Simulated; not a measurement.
# GdO: parallel and opposed starts

Aim: find out whether GdO carries moments, and which collinear order costs least.

Main program and level: unnamed code; LDA with U = 6 eV on Gd f; plane-wave spin-polarised DFT, collinear, default PAW files, self-consistent single point.

This is a report of a sequence of runs, with most program output left out.

**1. The structure**

Symmetry: F-43m, No. 216, cubic system. The conventional cell has a = 5.400 Å, b = 5.400 Å, c = 5.400 Å, α = 90.00°, β = 90.00°, γ = 90.00°. Nearest to Gd lie 4 O at 2.34 Å. Nearest to O lie 4 Gd at 2.34 Å. Farther neighbours and most contacts between anions are not listed.

**2. Start 1: ferro +**

The first start has every moment pointing the same way.

Contents of input.yaml:

```yaml
crystal:
  lattice:
    - [0.0, 2.7, 2.7]
    - [2.7, 0.0, 2.7]
    - [2.7, 2.7, 0.0]
  atoms:
    - { symbol: Gd, position: [0.0, 0.0, 0.0], spin: 7.0 }
    - { symbol: O, position: [0.25, 0.25, 0.25] }
magnetization:
  spin_polarized: true
kpoints:
  mp_grid: { grid: [10, 10, 10] }
hamiltonian:
  xc: lda
  hubbard: { sites: [{ species: Gd, l: f, u_eff: 6.0 }] }
scf:
  occupations: { method: fermi_dirac, width: 0.1 }
  lower_state_search: "off"
checkpoint:
  write: ground.run
  compress: false
  write_wavefunctions: false
  write_every: 100000
```

On the command line:

```console
> dft run input.yaml --threads 2 --pin off --max-ram 5120MiB --backend cpu --events-out ev --progress --plain --runs-dir out
```

The job ended after 4.8 s (2 threads of Arm Neoverse V2, shared host; peak memory 0.36 GiB).

Site moment by atom:

| atom | site moment (μB) |
| --- | --- |
| Gd1 | 7.00 |
| O2 | 0.00 |

The run ends ferromagnetic, with moments up to 7.00 μB.

**3. Order 2, typed as antiferro q=(0,1/2,1/2) +−**

Wavevectors q are in fractions of the reciprocal vectors of the first cell as typed.

Now an order with opposed moments, at the same cutoff and smearing.

This order needs a doubled cell of 4 atoms.

input.yaml, the sections that differ from step 2:

```yaml
crystal:
  lattice:
    - [0.0, 2.7, 2.7]
    - [5.4, 0.0, 5.4]
    - [5.4, 2.7, 2.7]
  atoms:
    - { symbol: Gd, position: [0.0, 0.0, 0.0], spin: 7.0 }
    - { symbol: Gd, position: [0.0, 0.5, 0.0], spin: -7.0 }
    - { symbol: O, position: [0.25, 0.0, 0.25] }
    - { symbol: O, position: [0.25, 0.5, 0.25] }
kpoints:
  mp_grid: { grid: [10, 5, 10] }
# magnetization, hamiltonian, scf, checkpoint: as in step 2
```

The job ended after 13 s (2 threads; peak memory 0.55 GiB; 25 s of CPU time).

Site moment by atom:

| atom | site moment (μB) |
| --- | --- |
| Gd1 | 6.88 |
| Gd2 | -6.88 |
| O3 | 0.00 |
| O4 | 0.00 |

The run ends antiferromagnetic, with moments up to 6.88 μB, 37.6 meV an atom above the first run in free energy.

**4. Start 3: antiferro q=(0,0,1/2) +−**

The density is converged from the given moments; the state reached depends on that start.

This order needs a doubled cell of 4 atoms.

This run holds the same structure in another cell (b 7.637 → 3.818 Å, c 6.614 → 7.637 Å, α 30.0 → 60.0°, β 54.7 → 60.0°).

input.yaml, the sections that differ from step 3:

```yaml
crystal:
  lattice:
    - [0.0, 2.7, 2.7]
    - [2.7, 0.0, 2.7]
    - [5.4, 5.4, 0.0]
  atoms:
    - { symbol: Gd, position: [0.0, 0.0, 0.0], spin: 7.0 }
    - { symbol: Gd, position: [0.0, 0.0, 0.5], spin: -7.0 }
    - { symbol: O, position: [0.25, 0.25, 0.125] }
    - { symbol: O, position: [0.25, 0.25, 0.625] }
kpoints:
  mp_grid: { grid: [10, 10, 5] }
# magnetization, hamiltonian, scf, checkpoint: as in step 3
```

Wall time 10 s (2 threads); peak memory 0.52 GiB; 20 s of CPU time.

Site moment by atom:

| atom | site moment (μB) |
| --- | --- |
| Gd1 | 6.93 |
| Gd2 | -6.93 |
| O3 | -0.01 |
| O4 | 0.01 |

The run ends antiferromagnetic, with moments up to 6.93 μB, 15.3 meV an atom above the first run in free energy.

**5. Ranking**

Lowest of the starts tried; no proof of the ground state. Ranking, by row:

| typed order | final state | order kept | energy over the lowest (meV an atom) | energy (meV a magnetic atom) | largest moment (μB) | net moment (μB a cell) | atoms |
| --- | --- | --- | --- | --- | --- | --- | --- |
| ferro + | ferromagnetic | yes | 0 | 0 | 7.003 | 7.814 | 2 |
| antiferro q=(0,0,1/2) +- | antiferromagnetic | yes | 15.33 | 30.67 | 6.931 | 0 | 4 |
| antiferro q=(0,1/2,1/2) +- | antiferromagnetic | yes | 37.56 | 75.11 | 6.88 | 0 | 4 |

**6. Do the couplings give these energies?**

Couplings from a run on the lowest state (constrained moments), for some of the shells:

| pair | distance (Å) | mean J (meV) | range within the shell (meV) |
| --- | --- | --- | --- |
| Gd–Gd | 3.82 | 3.14 | 0 |
| Gd–Gd | 5.40 | -0.240 | 0 |
| Gd–Gd | 6.61 | 0.0756 | 0 |
| Gd–Gd | 7.64 | 0.142 | 0 |
| Gd–Gd | 8.54 | -0.113 | 0 |
| Gd–Gd | 9.35 | -0.0184 | 0 |
| Gd–Gd | 10.10 | -0.0125 | 0 |

With E = −Σ J e·e over ordered pairs, summed pair by pair out to 10.80 Å, the orders cost (meV a magnetic atom):

| typed order | self-consistent | from the couplings |
| --- | --- | --- |
| ferro + | 0.0 | 0.0 |
| antiferro q=(0,0,1/2) +- | 30.7 | 33.0 |
| antiferro q=(0,1/2,1/2) +- | 75.1 | 48.3 |

**7. Results**

```
lowest state found                : ferromagnetic (typed ferro +)
largest site moment in that state : 7.00 μB
net moment a cell in that state   : 7.81 μB
next state                        : antiferromagnetic, 30.7 meV a magnetic atom higher
```

What this shows: Of the runs that finished, the ferromagnetic state from the start «ferro +» lies lowest, with moments up to 7.00 μB, 31 meV a magnetic atom below the next, an antiferromagnetic state. The moments on Gd change by no more than 2 % between the orders, so they keep their size. The couplings rank the orders as the self-consistent runs do; the largest miss is 26.8 meV, on an order at 75.1 meV.

Caveats: Only free energies at a smearing of 0.1 eV are compared; with states at the Fermi level the differences shift at zero width. Only the starts of this study were tried; further patterns, canted and longer-period orders are not in the ranking. The cell is a database entry; whether it is the phase that this substance takes at low temperature was not checked, so the results belong to this structure alone. The program's own search for lower states was off in the run that this rests on. The 4f shell is half filled, so it carries no orbital moment to first order.

[Logs and program files are shortened in this print: banners, set-up blocks, solver, clock and traceback lines can be left out without a mark of their own.]

[Logs are printed without paths, hosts, clocks, repeated set-up lines and the standing remarks that a program may print on its own settings, such as how far it seeks lower states.]

[Hosts, paths, dates, database ids (printed as entryN), source tags and the programs' standing remarks are cut or masked in the printed files.]

[Where a cell is said to come from a database of computed structures, the database is the Materials Project.]
